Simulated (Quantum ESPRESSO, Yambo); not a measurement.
Planning a run of Yambo 5.3.0 on BP (F-43m). The input:

```
HF_and_locXC
gw0
dyson
ppa
em1d
rim_cut
RandQpts= 1000000
RandGvec= 1 RL
EXXRLvcs= 68 Ry
VXCRLvcs= 272 Ry
Chimod= "HARTREE"
% BndsRnXp
 1 | 101 |
%
NGsBlkXp= 15.5 Ry
% LongDrXp
 1 | 1 | 1 |
%
% GbndRnge
 1 | 101 |
%
DysSolver= "n"
ExtendOut
PPAPntXp= 27.21138 eV
% QPkrange
 1 | 8 | 1 | 8 |
%
GfnQPdb= "E < ./gw2/ndb.QP"
```

```sh
OMP_NUM_THREADS=1 mpirun -n 4 yambo -F gw3.in -J gw3,gw1_W -C gw3 > gw3.log
```

The stored states that it reads are on a 4×4×4 mesh. The structure is cubic, space group F-43m (No. 216). The conventional cell has a = 4.538 Å, b = 4.538 Å, c = 4.538 Å, α = 90.00°, β = 90.00°, γ = 90.00°. Nearest to B lie 4 P at 1.97 Å. Nearest to P lie 4 B at 1.97 Å. Farther neighbours are not listed.

Question: How long will it take on 4 MPI ranks of Arm Neoverse V1, shared host, and how much memory?

It took 2.2 min; on shared hardware allow 65 s to 4.3 min. Peak host memory was 1.1 GiB.

The screening grows as filled bands × empty bands × pairs of k points, times the square of the screening basis for the matrix.

[Paths, hosts, dates, memory and timing lines, banners, echoed tables and standing remarks are left out of the program output.]

[Logs are printed without paths, hosts, clocks, repeated set-up lines and the standing remarks that a program may print on its own settings, such as how far it seeks lower states.]

[Runs of the session that timed out or met a known fault of the program may be left out.]

[Hosts, paths, dates, database ids (printed as entryN), source tags and the programs' standing remarks are cut or masked in the printed files.]

[This study's Quantum ESPRESSO runs used version 7.5.]
